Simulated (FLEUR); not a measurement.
# MnS (Rambergite): a list in the functional

How far do the magnetic results of MnS (Rambergite) hang on the functional?

Calculated with FLEUR MaX-R8.1; several functionals, all with U = 4 eV on Mn d; all-electron FLAPW, Dirac cores, scalar-relativistic bands.

The database entry behind the starting cell differs from later determinations by our own check (about 0.3 % short against later determinations), so it need not match the best structure at ambient conditions.

## Step 1: The structure

The structure is hexagonal, space group P6_3mc (No. 186). Conventional cell: a = 3.976 Å, b = 3.976 Å, c = 6.432 Å, α = 90.00°, β = 90.00°, γ = 120.00°. Mn has 4 S at 2.41 to 2.48 Å nearest. Nearest to S lie 4 Mn at 2.41 to 2.48 Å. Farther neighbours and most contacts between anions are not listed.

## Step 2: Set 1 (LDA (VWN)), start ferro ++

Each set takes another functional on the same cell and mesh.

inpgen writes inp.xml from crystal.txt; cutoffs, mixing, functional, smearing and local orbitals are then set in the file. The k list default-1 (kpts.xml, not shown) is a Γ-centred 6×6×6 mesh; where the ranks do not divide the number of points, some are split in two of half the weight.

The input, inp.xml:

```
<?xml version="1.0" encoding="UTF-8" standalone="no"?>
<fleurInput fleurInputVersion="0.39">
   <comment>
      MnS
   </comment>
   <calculationSetup>
      <cutoffs Kmax="4.29" Gmax="12.9" GmaxXC="12.9" numbands="0"/>
      <scfLoop itmax="130" minDistance="0.0001" maxIterBroyd="15" imix="Anderson" alpha="0.05" precondParam="0.0" spinf="2.0" sdNocoIR="T"/>
      <coreElectrons ctail="T" frcor="F" kcrel="0" coretail_lmax="0"/>
      <xcFunctional name="vwn" relativisticCorrections="F"/>
      <magnetism jspins="2"/>
      <soc l_soc="F" theta="0.0" phi="0.0" spav="F"/>
      <expertModes spex="0" secvar="F"/>
      <geometryOptimization l_f="F" forcealpha="1.0" forcemix="BFGS" epsdisp="0.00001" epsforce="0.00001"/>
      <ldaU l_linMix="F" mixParam="0.05" spinf="1.0"/>
   </calculationSetup>
   <cell>
      <bzIntegration valenceElectrons="42.0" mode="hist" fermiSmearingEnergy="0.00293995">
         <kPointListSelection listName="default-1"/>
         <xi:include xmlns:xi="http://www.w3.org/2001/XInclude" href="kpts.xml"> </xi:include>
      </bzIntegration>
      <xi:include xmlns:xi="http://www.w3.org/2001/XInclude" href="sym.xml"> </xi:include>
      <bulkLattice scale="1.0">
         <bravaisMatrix>
            <row-1>    7.5135510713529081     0.0000000000188973     0.0000000000000000</row-1>
            <row-2>   -3.7567755356859025     6.5069261004216132     0.0000000000000000</row-2>
            <row-3>    0.0000000000000000     0.0000000000000000    12.1547184334272007</row-3>
         </bravaisMatrix>
      </bulkLattice>
   </cell>
   <atomSpecies>
      <species name="Manganese 4.500" element="Mn" atomicNumber="25">
         <mtSphere radius="2.69" gridPoints="889" logIncrement="0.014"/>
         <atomicCutoffs lmax="12" lnonsphr="8"/>
         <electronConfig flipSpins="F">
            <coreConfig>(1s1/2) (2s1/2) (2p1/2) (2p3/2)</coreConfig>
            <valenceConfig>(3s1/2) (3p1/2) (3p3/2) (4s1/2) (3d3/2) (3d5/2)</valenceConfig>
            <stateOccupation state="(3d3/2)" spinUp="1.75" spinDown="0.25"/>
            <stateOccupation state="(3d5/2)" spinUp="3.0" spinDown="0.0"/>
         </electronConfig>
         <energyParameters s="4" p="4" d="3" f="4"/>
         <ldaU l="2" U="4.0" J="0.0" l_amf="F"/>
         <lo type="SCLO" l="0" n="3" eDeriv="0"/>
         <lo type="SCLO" l="1" n="3" eDeriv="0"/>
      </species>
      <species name="Sulfur (S)" element="S" atomicNumber="16">
         <mtSphere radius="1.75" gridPoints="579" logIncrement="0.02"/>
         <atomicCutoffs lmax="12" lnonsphr="8"/>
         <electronConfig flipSpins="F">
            <coreConfig>(1s1/2) (2s1/2) (2p1/2) (2p3/2)</coreConfig>
            <valenceConfig>(3s1/2) (3p1/2) (3p3/2)</valenceConfig>
            <stateOccupation state="(3p1/2)" spinUp="0.666667" spinDown="0.666667"/>
            <stateOccupation state="(3p3/2)" spinUp="1.333333" spinDown="1.333333"/>
         </electronConfig>
         <energyParameters s="3" p="3" d="3" f="4"/>
      </species>
   </atomSpecies>
   <atomGroups>
      <atomGroup species="Manganese 4.500">
         <relPos label="                   1">1.000/3.000 -1.000/3.000 .0000000000</relPos>
         <relPos label="                   2">-1.000/3.000 1.000/3.000 1.000/2.000</relPos>
         <force calculate="T" relaxXYZ="TTT"/>
      </atomGroup>
      <atomGroup species="Sulfur (S)">
         <relPos label="                   3">1.000/3.000 -1.000/3.000 .3850000000</relPos>
         <relPos label="                   4">-1.000/3.000 1.000/3.000 -.1150000000</relPos>
         <force calculate="T" relaxXYZ="TTT"/>
      </atomGroup>
   </atomGroups>
   <output dos="F" band="F" slice="F">
      <bandDOS minEnergy="-.5*Htr" maxEnergy="0.5*Htr" sigma="0.015" storeEVData="T"/>
      <plotting iplot="0" polar="F">
         <plot TwoD="T" vec1="  1.0  0.0  0.0" vec2="  0.0  1.0  0.0" vec3="  0.0  0.0  1.0" zero="  0.0  0.0  0.0" file="plot"/>
      </plotting>
      <moessbauerParams electricFieldGradient="F" isomerShift="F" coreHyperfine="F" valenceHyperfine="F"/>
   </output>
</fleurInput>
```

The input, crystal.txt:

```
MnS
&input film=F cartesian=F /
3.97599999997  0.00000000001  0.00000000000
-1.98799999999  3.44331700542  0.00000000000
0.00000000000  0.00000000000  6.43200000000
1.8897261246
1.0 1.0 1.0

4
25 0.33333333333  0.66666666667  0.00000000000 : 4.500
25 0.66666666667  0.33333333333  0.50000000000 : 4.500
16 0.33333333333  0.66666666667  0.38500000000
16 0.66666666667  0.33333333333  0.88500000000

&kpt div1=6 div2=6 div3=6 gamma=T /
```

Started as:

```console
> OMP_NUM_THREADS=1 inpgen -f crystal.txt > inpgen.log  # inp.xml is then edited as shown
> OMP_NUM_THREADS=1 mpirun -n 2 fleur_MPI > fleur.log
```

The program printed:

```text
Welcome to FLEUR        (www.flapw.de)
      MaX-Release 8.1          (www.max-centre.eu)

 ========== k-point set info ==========
 Selected k-point list: default-1
 k-point list type: mesh
 6 x 6 x 6
 Number of k points: 28

 ------------Calculation Setup---------------------------
 Number of MPI-tasks      :            2
 Number of PE/node        :            2
 Number of OMP-threads    :            1
 k-points in parallel     :            2
 pe's per k-point         :            1
 No of k-point loops      :           14
 Eigenvalue solver        :       lapack
 Number of basis functions:          832
 Approximate size of matrices (H+S) per k-point:         0.021 GB
 --------------------------------------------------------
 no density matrix found ... skipping LDA+U
 Reset of history
 Iteration:     1   Distance:       8.71691640 me/bohr^3
 Iteration:     2   Distance:       8.44312006 me/bohr^3
 Iteration:     3   Distance:       7.76787369 me/bohr^3
 Iteration:     4   Distance:       4.03725092 me/bohr^3
 Iteration:     5   Distance:       2.05911898 me/bohr^3
 Iteration:     6   Distance:       1.66114258 me/bohr^3
 Iteration:     7   Distance:       0.36705027 me/bohr^3
 Iteration:     8   Distance:       0.32554101 me/bohr^3
 Iteration:     9   Distance:       0.04519741 me/bohr^3
 Iteration:    10   Distance:       0.03919793 me/bohr^3
 Iteration:    11   Distance:       0.00698172 me/bohr^3
 Iteration:    12   Distance:       0.00333653 me/bohr^3
 Iteration:    13   Distance:       0.00241664 me/bohr^3
 Iteration:    14   Distance:       0.00051639 me/bohr^3
 Iteration:    15   Distance:       0.00033773 me/bohr^3
 Iteration:    16   Distance:       0.00009433 me/bohr^3

 ********************************************************************
 Run finished successfully
 Stop message:
   all done
 ********************************************************************

--- out.xml (last complete iteration) ---
<iteration numberForCurrentRun="   16" overallNumber="   16">
         [... left out ...]
         <bandgap value="1.3089520562" units="eV"/>
         <sumValenceSingleParticleEnergies value="-30.6650408725" units="Htr"/>
         <FermiEnergy value="0.1660837655" units="Htr"/>
         <valenceDensity>
            <mtCharges spin="1">
               <mtCharge atomType="1" total="9.4632798" s="1.2571218" p="3.3044636" d="4.8589761" f="0.0305300"/>
               <mtCharge atomType="2" total="1.5515632" s="0.5490949" p="0.9869991" d="0.0142012" f="0.0010587"/>
            </mtCharges>
            <mtCharges spin="2">
               <mtCharge atomType="1" total="4.7639238" s="1.1965692" p="3.2155822" d="0.3120400" f="0.0280793"/>
               <mtCharge atomType="2" total="1.5028982" s="0.5443154" p="0.9562032" d="0.0022476" f="0.0000884"/>
            </mtCharges>
            <spinDependentCharge spin="1" total="26.0000000" interstitial="3.9703138" mtSpheres="22.0296862"/>
            <spinDependentCharge spin="2" total="16.0000000" interstitial="3.4663561" mtSpheres="12.5336439"/>
            <totalCharge value="42.0000000000"/>
         </valenceDensity>
         [... left out ...]
         <magneticMomentsInMTSpheres units="muBohr">
            <globalMagMoment atomType="1" vec="0.00000   0.00000   4.69936"/>
            <localMagMoment atomType="1" vec="0.00000   0.00000   4.69936"/>
            <globalMagMoment atomType="2" vec="0.00000   0.00000   0.04866"/>
            <localMagMoment atomType="2" vec="0.00000   0.00000   0.04866"/>
         </magneticMomentsInMTSpheres>
         [... left out ...]
         <totalEnergy value="    -3109.0687779072" units="Htr">
            <sumOfEigenvalues value="    -1795.7861966234">
               <coreElectrons value="-1765.1211557509"/>
               <valenceElectrons value="-30.6650408725"/>
            </sumOfEigenvalues>
            <densityCoulombPotentialIntegral value="-4737.7094487734"/>
            <densityEffectivePotentialIntegral value="-4935.2313580575"/>
            <chargeDenXCDenIntegral value="-149.2953985101"/>
            <FockExchangeEnergyValence value="0.0000000000"/>
            <FockExchangeEnergyCore value="0.0000000000"/>
         [... left out ...]
            <dftUCorrection value="-0.6976798461"/>
            <tkbTimesEntropy value="0.0000000000"/>
            <freeEnergy value="-3109.0687779072"/>
            <extrapolationTo0K value="-3109.0687779072"/>
         </totalEnergy>
         [... left out ...]
         <ldaUDensityMatrixConvergence>
            <distance spin="1" distance="0.000000"/>
            <distance spin="2" distance="0.000001"/>
         </ldaUDensityMatrixConvergence>
         <densityConvergence units="me/bohr^3">
            <chargeDensity spin="1" distance="0.0000429904"/>
            <chargeDensity spin="2" distance="0.0000615075"/>
            <overallChargeDensity distance="0.0000943304"/>
            <spinDensity distance="0.0000486260"/>
         </densityConvergence>
      </iteration>
```

Elapsed: 4.2 min, on 2 MPI ranks of Arm Neoverse V2, shared host; peak memory 0.25 GiB.

Spin moment in the muffin-tin sphere by atom:

```
atom  spin moment in the muffin-tin sphere (μB)
 Mn1                                       4.70
 Mn2                                       4.70
  S3                                       0.05
  S4                                       0.05
```

Numbers from this step:

```
free energy                                                       : -84602.0714 eV
program's band gap on this mesh (in a metal only a level spacing) : 1.309 eV
magnetization                                                     : 10 μB
final state                                                       : ferromagnetic
```

After 16 cycles the largest moment stands at 4.70 μB.

## Step 3: Set 1 (LDA (VWN)), start antiferro +-

The second start gives the energy difference between the two end states, the quantity that is followed from set to set.

inp.xml, as its differences from that of step 2:

```diff
@@ -45,2 +45,16 @@
       </species>
+      <species name="Manganese -4.500" element="Mn" atomicNumber="25">
+         <mtSphere radius="2.69" gridPoints="889" logIncrement="0.014"/>
+         <atomicCutoffs lmax="12" lnonsphr="8"/>
+         <electronConfig flipSpins="F">
+            <coreConfig>(1s1/2) (2s1/2) (2p1/2) (2p3/2)</coreConfig>
+            <valenceConfig>(3s1/2) (3p1/2) (3p3/2) (4s1/2) (3d3/2) (3d5/2)</valenceConfig>
+            <stateOccupation state="(3d3/2)" spinUp="0.25" spinDown="1.75"/>
+            <stateOccupation state="(3d5/2)" spinUp="0.0" spinDown="3.0"/>
+         </electronConfig>
+         <energyParameters s="4" p="4" d="3" f="4"/>
+         <ldaU l="2" U="4.0" J="0.0" l_amf="F"/>
+         <lo type="SCLO" l="0" n="3" eDeriv="0"/>
+         <lo type="SCLO" l="1" n="3" eDeriv="0"/>
+      </species>
       <species name="Sulfur (S)" element="S" atomicNumber="16">
@@ -60,2 +74,5 @@
          <relPos label="                   1">1.000/3.000 -1.000/3.000 .0000000000</relPos>
+         <force calculate="T" relaxXYZ="TTT"/>
+      </atomGroup>
+      <atomGroup species="Manganese -4.500">
          <relPos label="                   2">-1.000/3.000 1.000/3.000 1.000/2.000</relPos>
@@ -65,2 +82,5 @@
          <relPos label="                   3">1.000/3.000 -1.000/3.000 .3850000000</relPos>
+         <force calculate="T" relaxXYZ="TTT"/>
+      </atomGroup>
+      <atomGroup species="Sulfur (S)">
          <relPos label="                   4">-1.000/3.000 1.000/3.000 -.1150000000</relPos>
```

crystal.txt, as its differences from that of step 2:

```diff
@@ -10,3 +10,3 @@
 25 0.33333333333  0.66666666667  0.00000000000 : 4.500
-25 0.66666666667  0.33333333333  0.50000000000 : 4.500
+25 0.66666666667  0.33333333333  0.50000000000 : -4.500
 16 0.33333333333  0.66666666667  0.38500000000
```

The program printed:

```text
[banner, memory and clock lines left out]
Welcome to FLEUR        (www.flapw.de)
      MaX-Release 8.1          (www.max-centre.eu)

 ========== k-point set info ==========
 Selected k-point list: default-1
 k-point list type: mesh
 6 x 6 x 6
 Number of k points: 34

 [... set-up left out ...]
 no density matrix found ... skipping LDA+U
 Reset of history
 Iteration:     1   Distance:       8.59970943 me/bohr^3
 Iteration:     2   Distance:       8.40989653 me/bohr^3
 Iteration:     3   Distance:       7.74102041 me/bohr^3
 Iteration:     4   Distance:       4.11793038 me/bohr^3
 Iteration:     5   Distance:       2.39248456 me/bohr^3
 Iteration:     6   Distance:       1.74454124 me/bohr^3
 Iteration:     7   Distance:       0.45314042 me/bohr^3
 Iteration:     8   Distance:       0.33342615 me/bohr^3
 Iteration:     9   Distance:       0.05423507 me/bohr^3
 Iteration:    10   Distance:       0.04520153 me/bohr^3
 Iteration:    11   Distance:       0.00594443 me/bohr^3
 Iteration:    12   Distance:       0.00535117 me/bohr^3
 Iteration:    13   Distance:       0.00203465 me/bohr^3
 Iteration:    14   Distance:       0.00083923 me/bohr^3
 Iteration:    15   Distance:       0.00034649 me/bohr^3
 Iteration:    16   Distance:       0.00009992 me/bohr^3

 ********************************************************************
 Run finished successfully
 Stop message:
   all done
 ********************************************************************

--- out.xml (last complete iteration) ---
<iteration numberForCurrentRun="   16" overallNumber="   16">
         [... left out ...]
         <bandgap value="2.1205776120" units="eV"/>
         <sumValenceSingleParticleEnergies value="-30.6426181232" units="Htr"/>
         <FermiEnergy value="0.1474531665" units="Htr"/>
         [... left out ...]
         <magneticMomentsInMTSpheres units="muBohr">
            <globalMagMoment atomType="1" vec="0.00000   0.00000   4.62243"/>
            <globalMagMoment atomType="2" vec="0.00000   0.00000  -4.62243"/>
            <globalMagMoment atomType="3" vec="0.00000   0.00000  -0.02077"/>
            <globalMagMoment atomType="4" vec="0.00000   0.00000   0.02077"/>
         </magneticMomentsInMTSpheres>
         [... left out ...]
         <totalEnergy value="    -3109.0726758217" units="Htr">
            <sumOfEigenvalues value="    -1795.7890870285">
               <coreElectrons value="-1765.1464689053"/>
               <valenceElectrons value="-30.6426181232"/>
            </sumOfEigenvalues>
         [... left out ...]
            <freeEnergy value="-3109.0726758217"/>
            <extrapolationTo0K value="-3109.0726758217"/>
         </totalEnergy>
         [... left out ...]
         <ldaUDensityMatrixConvergence>
            <distance spin="1" distance="0.000003"/>
            <distance spin="2" distance="0.000001"/>
         </ldaUDensityMatrixConvergence>
         <densityConvergence units="me/bohr^3">
            <chargeDensity spin="1" distance="0.0000534337"/>
            <chargeDensity spin="2" distance="0.0000568176"/>
            <overallChargeDensity distance="0.0000999236"/>
            <spinDensity distance="0.0000467125"/>
         </densityConvergence>
      </iteration>
```

Wall time 5.3 min (2 MPI ranks); peak memory 0.33 GiB; 11 min of CPU time.

Spin moment in the muffin-tin sphere by atom:

```
atom  spin moment in the muffin-tin sphere (μB)
 Mn1                                       4.62
 Mn2                                      -4.62
  S3                                      -0.02
  S4                                       0.02
```

This step gave:

```yaml
free_energy: -84602.1774 eV
program_s_band_gap_on_this_mesh_in_a_metal_only_a_level_spacing: 2.121 eV
magnetization: 0 μB
final_state: antiferromagnetic
```

This start lies -53.0 meV a seeded atom from the first; its largest moment is 4.62 μB.

## Step 4: Set 2 (PBE), start ferro ++

inp.xml, as its differences from that of step 3:

```diff
@@ -9,3 +9,3 @@
       <coreElectrons ctail="T" frcor="F" kcrel="0" coretail_lmax="0"/>
-      <xcFunctional name="vwn" relativisticCorrections="F"/>
+      <xcFunctional name="pbe" relativisticCorrections="F"/>
       <magnetism jspins="2"/>
@@ -45,16 +45,2 @@
       </species>
-      <species name="Manganese -4.500" element="Mn" atomicNumber="25">
-         <mtSphere radius="2.69" gridPoints="889" logIncrement="0.014"/>
-         <atomicCutoffs lmax="12" lnonsphr="8"/>
-         <electronConfig flipSpins="F">
-            <coreConfig>(1s1/2) (2s1/2) (2p1/2) (2p3/2)</coreConfig>
-            <valenceConfig>(3s1/2) (3p1/2) (3p3/2) (4s1/2) (3d3/2) (3d5/2)</valenceConfig>
-            <stateOccupation state="(3d3/2)" spinUp="0.25" spinDown="1.75"/>
-            <stateOccupation state="(3d5/2)" spinUp="0.0" spinDown="3.0"/>
-         </electronConfig>
-         <energyParameters s="4" p="4" d="3" f="4"/>
-         <ldaU l="2" U="4.0" J="0.0" l_amf="F"/>
-         <lo type="SCLO" l="0" n="3" eDeriv="0"/>
-         <lo type="SCLO" l="1" n="3" eDeriv="0"/>
-      </species>
       <species name="Sulfur (S)" element="S" atomicNumber="16">
@@ -74,5 +60,2 @@
          <relPos label="                   1">1.000/3.000 -1.000/3.000 .0000000000</relPos>
-         <force calculate="T" relaxXYZ="TTT"/>
-      </atomGroup>
-      <atomGroup species="Manganese -4.500">
          <relPos label="                   2">-1.000/3.000 1.000/3.000 1.000/2.000</relPos>
@@ -82,5 +65,2 @@
          <relPos label="                   3">1.000/3.000 -1.000/3.000 .3850000000</relPos>
-         <force calculate="T" relaxXYZ="TTT"/>
-      </atomGroup>
-      <atomGroup species="Sulfur (S)">
          <relPos label="                   4">-1.000/3.000 1.000/3.000 -.1150000000</relPos>
```

crystal.txt, as its differences from that of step 3:

```diff
@@ -10,3 +10,3 @@
 25 0.33333333333  0.66666666667  0.00000000000 : 4.500
-25 0.66666666667  0.33333333333  0.50000000000 : -4.500
+25 0.66666666667  0.33333333333  0.50000000000 : 4.500
 16 0.33333333333  0.66666666667  0.38500000000
```

The program printed:

```text
[banner, memory and clock lines left out]
Welcome to FLEUR        (www.flapw.de)
      MaX-Release 8.1          (www.max-centre.eu)

 ========== k-point set info ==========
 Selected k-point list: default-1
 k-point list type: mesh
 6 x 6 x 6
 Number of k points: 28

 [... set-up left out ...]
 no density matrix found ... skipping LDA+U
 Reset of history
 Iteration:     1   Distance:       9.02560094 me/bohr^3
 Iteration:     2   Distance:       8.65156391 me/bohr^3
 Iteration:     3   Distance:       7.96660874 me/bohr^3
 Iteration:     4   Distance:       4.05471153 me/bohr^3
[...]
[... left out ...]
            <freeEnergy value="-3115.7079548279"/>
            <extrapolationTo0K value="-3115.7079548279"/>
         </totalEnergy>
         [... left out ...]
         <ldaUDensityMatrixConvergence>
            <distance spin="1" distance="0.000001"/>
            <distance spin="2" distance="0.000001"/>
         </ldaUDensityMatrixConvergence>
         <densityConvergence units="me/bohr^3">
            <chargeDensity spin="1" distance="0.0000665835"/>
            <chargeDensity spin="2" distance="0.0000532362"/>
            <overallChargeDensity distance="0.0000970081"/>
            <spinDensity distance="0.0000715846"/>
         </densityConvergence>
      </iteration>
```

Wall time 4.5 min (2 MPI ranks); peak memory 0.25 GiB.

This step gave:

- free energy: -84782.7326 eV
- program's band gap on this mesh (in a metal only a level spacing): 1.498 eV
- magnetization: 10 μB
- final state: ferromagnetic
- largest moment: 4.728 μB

The largest moment moves by +0.03 μB from set 1, at 1.1 times its CPU time.

[end of part 1 of 4]

[Logs and program files are shortened in this print: banners, set-up blocks, solver, clock and traceback lines can be left out without a mark of their own.]

[Logs are printed without paths, hosts, clocks, repeated set-up lines and the standing remarks that a program may print on its own settings, such as how far it seeks lower states.]

[Hosts, paths, dates, database ids (printed as entryN), source tags and the programs' standing remarks are cut or masked in the printed files.]

[Where a cell is said to come from a database of computed structures, the database is the Materials Project.]
